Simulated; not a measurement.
# Charge state +1 of S_O in MgO (Fm-3m), part 2 of 2

Aim: the structure, spin and electronic states of S_O in MgO (Fm-3m) with charge +1. The model is a cell of 54 host atoms with 1 O taken out and 1 S put in.

Plane-wave PAW DFT, r2SCAN; relaxation and single points of a defect supercell at fixed charge in a uniform background.

So far: Starting point; Geometry, r2SCAN.

## (3) Levels and charges at this geometry

Level of this step: plane-wave PAW DFT, r2SCAN; single point of a charged defect supercell on the structure relaxed with r2SCAN; PAW set soft_1.

Defect states can disperse in a cell of this size, so the energy is taken again at a 2×2×2 shifted mesh, on the relaxed structure. This run also reports how far each state near the gap is spread, and the spin density at the nuclei.

The sampling is now a 2×2×2 shifted mesh.

The input, qp1_M1.point/input.yaml:

```yaml
crystal:
  checkpoint: "../qp1_M1.relax.run"
  host: checkpoint
total_charge: 1
basis:
  ecutwfc: 500
  xc_grid: 2
hamiltonian:
  xc: r2scan
  pseudopotentials: { kind: paw, paw: { folder: soft_1 } }
kpoints:
  mp_grid: { grid: [2, 2, 2], shift: [0.5, 0.5, 0.5] }
magnetization:
  spin_polarized: true
  initial_magnetization: 1
  spin_locking: { lock_magnetization: hard }
scf:
  occupations: { method: fermi_dirac, width: 0.01 }
  max_iter: 80
output:
  forces: true
  eigenvalues: true
  charged_corrections:
    epsilon: 3.24
    static_epsilon: 10.37
    defect_position: [0.5, 0.5, 0.5]
  eigenstates: { localisation: true }
  populations: true
  efg: {}
checkpoint:
  read: "../qp1_M1.relax.run"
  write: "../qp1_M1.point.run"
  compress: false
  write_wavefunctions: false
  write_every: 100000
```

Started as:

```
> dft run input.yaml --threads 4 --pin off --max-ram 7536MiB --backend cpu --events-out ev --progress --plain --runs-dir out
```

Numbers of over 12 decimals in the logs are rounded to 6 here.

Log:

```text
[...]
crystal.checkpoint: the structure is that of <dir>, a `relax` run, at its step 6: its result, under r2scan at a charge of 1 e; 54 atoms read, 0 with a starting moment; crystal.structure_sha256 for this input is
[...]
Crystal: 54 atoms, lattice volume = 502.776 Å³
Basis set: ecut = 500 eV, 12675 PW (Γ), exchange–correlation on 144×144×144 points (8 copies of the dense FFT grid, shifted against one another)
Bands: 270, of which v1, the nominal top of the filled ones, is band 216 counted from 1 (215 counted from 0)
Symmetry: 1 space group operations
[...]
k-points: 4 of 8 (time reversal used)
[...]
Stability of the state it starts from, as read at its close in the collinear treatment: not read, because the mixer in use, unlike msr1, does not test its closes by its own steps (another_mixer); its run was given moments
Starting moments: Σ|m| = 1 μB on 54 of 54 sites; this step starts from the density that it was given
[...]
SCF iter  14: F=-67797.184967 eV  HF=-67797.184967 eV  |F-HF|=1.37e-9  |Δ(HF+E_count)|=   4.77e-9  Δρ=6.70e-7 (↑6.35e-7 ↓6.70e-7)  dr2=4.47e-9  dr2_τ=9.49e-11  dr2_m=3.56e-11  M=1.000 μB ∫|m|=1.122 μB  ethr=3.02e-12  ⟨swp⟩=3.2  Hψ=4571  notcnv=0
SCF 1 converged in 14 iterations: F = -67797.184967 eV  dr2 = 4.47e-9
[...]
this state was not tested for a lower state beside it, because the mixer in use, unlike msr1, does not test its closes by its own steps (another_mixer; see scf.mixing.algorithm and scf.lower_state_search)
SCF converged after 14 iterations
Magnetization: 1.0000 μB (216.0000 up, 215.0000 down)
Absolute magnetization: 1.1207 μB (∫|ρ↑−ρ↓|, with the PAW one-centre terms)
[...]
Per-site moments (μB) at R_I (Å): [(-3.0099889803247374e-5, 0.851348), (0.00837987, 0.861060), (-4.177812541958648e-5, 0.861015), [... 51 left out ...]
Free energy (F): -67797.184967 eV
[...]
Internal energy: -67797.183434 eV  (E = F + TS)
E sigma→0 (E₀):  -67797.184200 eV
Entropy (-TS):   -0.001533 eV (-0.028 meV/atom)
Fermi energy:    8.208158 (↑ 11.108714, ↓ 8.208158) eV
[...]
--- Forces (eV/Å), atoms counted from 1 ---
  atom   1  Mg     0.00098033     0.00016063    -0.00044598
  atom   2  O     -0.05647887    -0.04412434     0.10651601
  [... 7 atoms left out ...]
  atom  10  O     -0.01415374     0.00272510    -0.05432179
  [... 5 atoms left out ...]
  atom  16  O      0.09827483    -0.10325904    -0.00237421
  [... 11 atoms left out ...]
  atom  28  S      0.00066313     0.00543663     0.00286015
  atom  29  Mg    -0.08309366    -0.08434693    -0.07053930
  [... 3 atoms left out ...]
  atom  33  Mg     0.20142078     0.10078743    -0.08500054
  [... 1 atom left out ...]
  atom  35  Mg    -0.12230312    -0.19680652     0.08401730
  [... 4 atoms left out ...]
  atom  40  O     -0.09458884     0.10545551     0.00383668
  [... 4 atoms left out ...]
  atom  45  Mg     0.12180640     0.19449331    -0.08264379
  [... 1 atom left out ...]
  atom  47  Mg    -0.19855797    -0.10209624     0.08754765
  [... 3 atoms left out ...]
  atom  51  Mg     0.08221498     0.08516369     0.06866272
  [... 3 atoms left out ...]
  max |Σ_I F_I| component: 2.82e-2 eV/Å
--- PAW observables at the nuclei: V_zz in 10²¹ V/m², potentials from the cell's mean, atoms counted from 1 ---
  [... 18 lines on atoms farther from the defect left out ...]
  atom  10  O  V_zz =    -0.878686   η = 0.7875   by run symmetry: allowed
            electrostatic potential = -624.537425 V   contact ρ = 2153.626335 e/Å³   contact ρ_s (e/Å³): all electrons +0.030163, valence +0.084868
  [... 10 lines on atoms farther from the defect left out ...]
  atom  16  O  V_zz =    +2.348310   η = 0.5566   by run symmetry: allowed
[...]
atom  28  S  V_zz =    +8.570430   η = 0.9437   by run symmetry: allowed
[...]
atom  29  Mg V_zz =    -1.520438   η = 0.0384   by run symmetry: allowed
[...]
atom  33  Mg V_zz =    -1.441088   η = 0.0269   by run symmetry: allowed
[...]
atom  35  Mg V_zz =    -1.378203   η = 0.0519   by run symmetry: allowed
[...]
atom  40  O  V_zz =    +2.343988   η = 0.5564   by run symmetry: allowed
[...]
atom  45  Mg V_zz =    -1.380562   η = 0.0510   by run symmetry: allowed
[...]
atom  47  Mg V_zz =    -1.434111   η = 0.0242   by run symmetry: allowed
[...]
atom  51  Mg V_zz =    -1.517954   η = 0.0368   by run symmetry: allowed
[...]
--- Charged-cell corrections in eV (Makov–Payne, q = +1.000 e, ε = 3.240 of the electrons, 10.370 with the ions) ---
[...]
E_corr1          = +0.807157  (monopole, q²α_M/2εL)
  F Makov-Payne    = n/a  (the rows are of the electrons' constant alone; dft place-levels tells what screens the charge)
[...]
--- Band table (eV; the first three rows and the last of 8) ---
[...]
[... further k-points left out ...]
--- Löwdin populations: 54 sites ---
  site symbol       q [e]    m [muB]
     0     Mg      8.4209    -0.0001
     1      O      7.4144     0.0092
  [... 7 atoms left out ...]
     9      O      7.4019     0.0334
  [... 5 atoms left out ...]
    15      O      7.3527     0.1134
  [... 11 atoms left out ...]
    27      S      7.0767     0.3876
    28     Mg      8.4396    -0.0028
  [... 3 atoms left out ...]
    32     Mg      8.4385    -0.0030
  [... 1 atom left out ...]
    34     Mg      8.4383    -0.0031
  [... 4 atoms left out ...]
    39      O      7.3529     0.1132
  [... 4 atoms left out ...]
    44     Mg      8.4383    -0.0031
  [... 1 atom left out ...]
    46     Mg      8.4385    -0.0030
  [... 3 atoms left out ...]
    50     Mg      8.4396    -0.0028
  [... 3 atoms left out ...]
  spilling = 0.008399 (of n_electrons = 431.000000)
```

Wall time 3.2 min (4 threads of Arm Neoverse V1, shared host); peak memory 3.8 GiB; 12 min of CPU time.

Under r2SCAN at a 2×2×2 shifted mesh the largest force component on this structure is 0.20 eV/Å, so it isn't at rest in these settings.

From eigenstates.tsv, first k-point; energies on the run's zero. The participation number counts the atoms that a state is spread over, of 54; bands count from 0.

```tsv
spin	band	energy (eV)	occupation	participation	largest share on	share
down	208	7.433	1.00	18.4	O32	0.08
down	209	7.495	1.00	21.3	O54	0.09
down	210	7.506	1.00	20.4	O54	0.09
down	211	7.687	1.00	24.4	O52	0.06
down	212	7.694	1.00	22.8	O4	0.07
down	213	7.948	1.00	6.8	S28	0.32
down	214	8.256	0.01	7.7	S28	0.29
down	215	8.429	0.00	6.2	S28	0.32
down	216	14.215	0.00	53.2	O6	0.02
down	217	16.014	0.00	51.9	S28	0.03
down	218	16.491	0.00	42.9	S28	0.07
up	210	7.444	1.00	22.9	O54	0.08
up	211	7.602	1.00	23.5	S28	0.08
up	212	7.629	1.00	23.7	S28	0.07
up	213	7.836	1.00	7.5	S28	0.30
up	214	7.956	1.00	14.7	S28	0.18
up	215	8.021	1.00	11.2	S28	0.21
up	216	14.197	0.00	53.2	O6	0.02
up	217	15.998	0.00	51.7	S28	0.04
up	218	16.452	0.00	30.8	S28	0.11
up	219	16.458	0.00	31.0	S28	0.11
up	220	16.479	0.00	42.5	S28	0.07
```

Valence electrons by atom (Löwdin), nearest atoms first, with the excess over far atoms of the same element, which can also hold differences between inequivalent host sites (the log counts sites from 0):

```tsv
atom	distance from the centre (Å)	electrons	excess
S28	0.01	7.077	-
Mg29	2.28	8.440	0.008
Mg51	2.29	8.440	0.008
Mg33	2.29	8.439	0.007
Mg45	2.30	8.438	0.007
Mg47	2.30	8.439	0.007
Mg35	2.31	8.438	0.007
O40	2.97	7.353	-0.068
```

The largest moments in the atoms' spheres: S28 0.25, O16 0.11, O40 0.11, O44 0.08, O12 0.08, O32 0.04 μB.

Isotropic hyperfine couplings from the contact spin densities (Fermi contact term with core polarisation, no dipolar part), the largest:

```tsv
atom	isotope	distance from the centre (Å)	contact spin density (e/Å³)	A (MHz)
S28	33S	0.01	0.486	24.8
O16	17O	2.97	0.136	-12.2
O40	17O	2.97	0.135	-12.2
O12	17O	3.00	0.0945	-8.5
O44	17O	3.00	0.0944	-8.5
O32	17O	3.01	0.0436	-3.9
O24	17O	3.01	0.0436	-3.9
O10	17O	2.99	0.0302	-2.7
O46	17O	3.00	0.0301	-2.7
Mg47	25Mg	2.30	-0.0404	1.6
```

From the caveats of place-levels on the r2SCAN run of this state at a 2×2×2 shifted mesh, each cut to its opening words:

- charge +1 (1 μB): it parts from the run at its places by a charge that spreads by about 1.8 Å along one vector (1.3 Å or more is wide), by its potential at epsilon 3.24, taken [...]
- charge +1 (1 μB): its alignment with the host at atomic sites is doubtful: the cell is too small to show whether the defect's potential has decayed: take a larger one
- charge +1 (1 μB): the host's ions (past the first shell or, of a walk that freed a part, those that it held) aren't shown at rest: they stand up to 0.041 Å off their sites, 0.71 [...]
- charge +1 (1 μB): flagged: stability check not made

## (4) Results

```json
{
 "charge": "+1",
 "total moment": "1.00 μB, locked in the input",
 "energy gained in the first finished relaxation of this state as set up": "4.18 eV, from the randomly displaced start",
 "largest displacement from the ideal sites": "0.20 Å",
 "neighbours of S28": "Mg 2.29, Mg 2.29, Mg 2.30, Mg 2.30, Mg 2.30, Mg 2.30 Å",
 "correction by place-levels, image charge and alignment (r2SCAN)": "0.47 eV",
 "move of S28 off its site": "0.00 Å",
 "states at the filling edge": "filled in part",
 "largest moment in an atom's sphere": "0.25 μB on S28"
}
```

In words: At charge +1 the cell relaxes by 4.18 eV from its start (a figure that depends in part on that start) in its first finished relaxation; after the last one (r2SCAN) atoms stand up to 0.20 Å from the ideal sites. place-levels (r2SCAN) holds charge +1 at 1 μB, and puts (+1/0) at 0.15 eV above the valence top, with a gap of 5.68 eV. The energy fell by 4.180 eV from the randomly displaced start; against the sites as typed, Mg35 ends farthest off, by 0.20 Å, once the mean shift is taken out. Against a neutral run at the same places, place-levels reads the difference in charge as wide (1.79 Å where it is widest against the cell, wide from 1.26 Å); the carrier so read can be that of either run. Under r2SCAN at a 2×2×2 shifted mesh, some levels at the filling edge are filled in part, under a smearing of 0.01 eV. What this leaves open: the images are only 8.9 Å apart; r2SCAN makes the gap too small and tends to spread out bound carriers; force components of up to 0.20 eV/Å remain in a run at the final settings.

[Logs are printed without paths, hosts, clocks, repeated set-up lines and the standing remarks that a program may print on its own settings, such as how far it seeks lower states.]

[Hosts, paths, dates, database ids (printed as entryN), source tags and the programs' standing remarks are cut or masked in the printed files.]

[A defect's name tells the site on which it was built; relaxed atoms can leave that site.]

[For some hosts the program warned that the k-mesh of the response run may be too coarse for force constants and the static dielectric constant; such warnings are not shown here.]
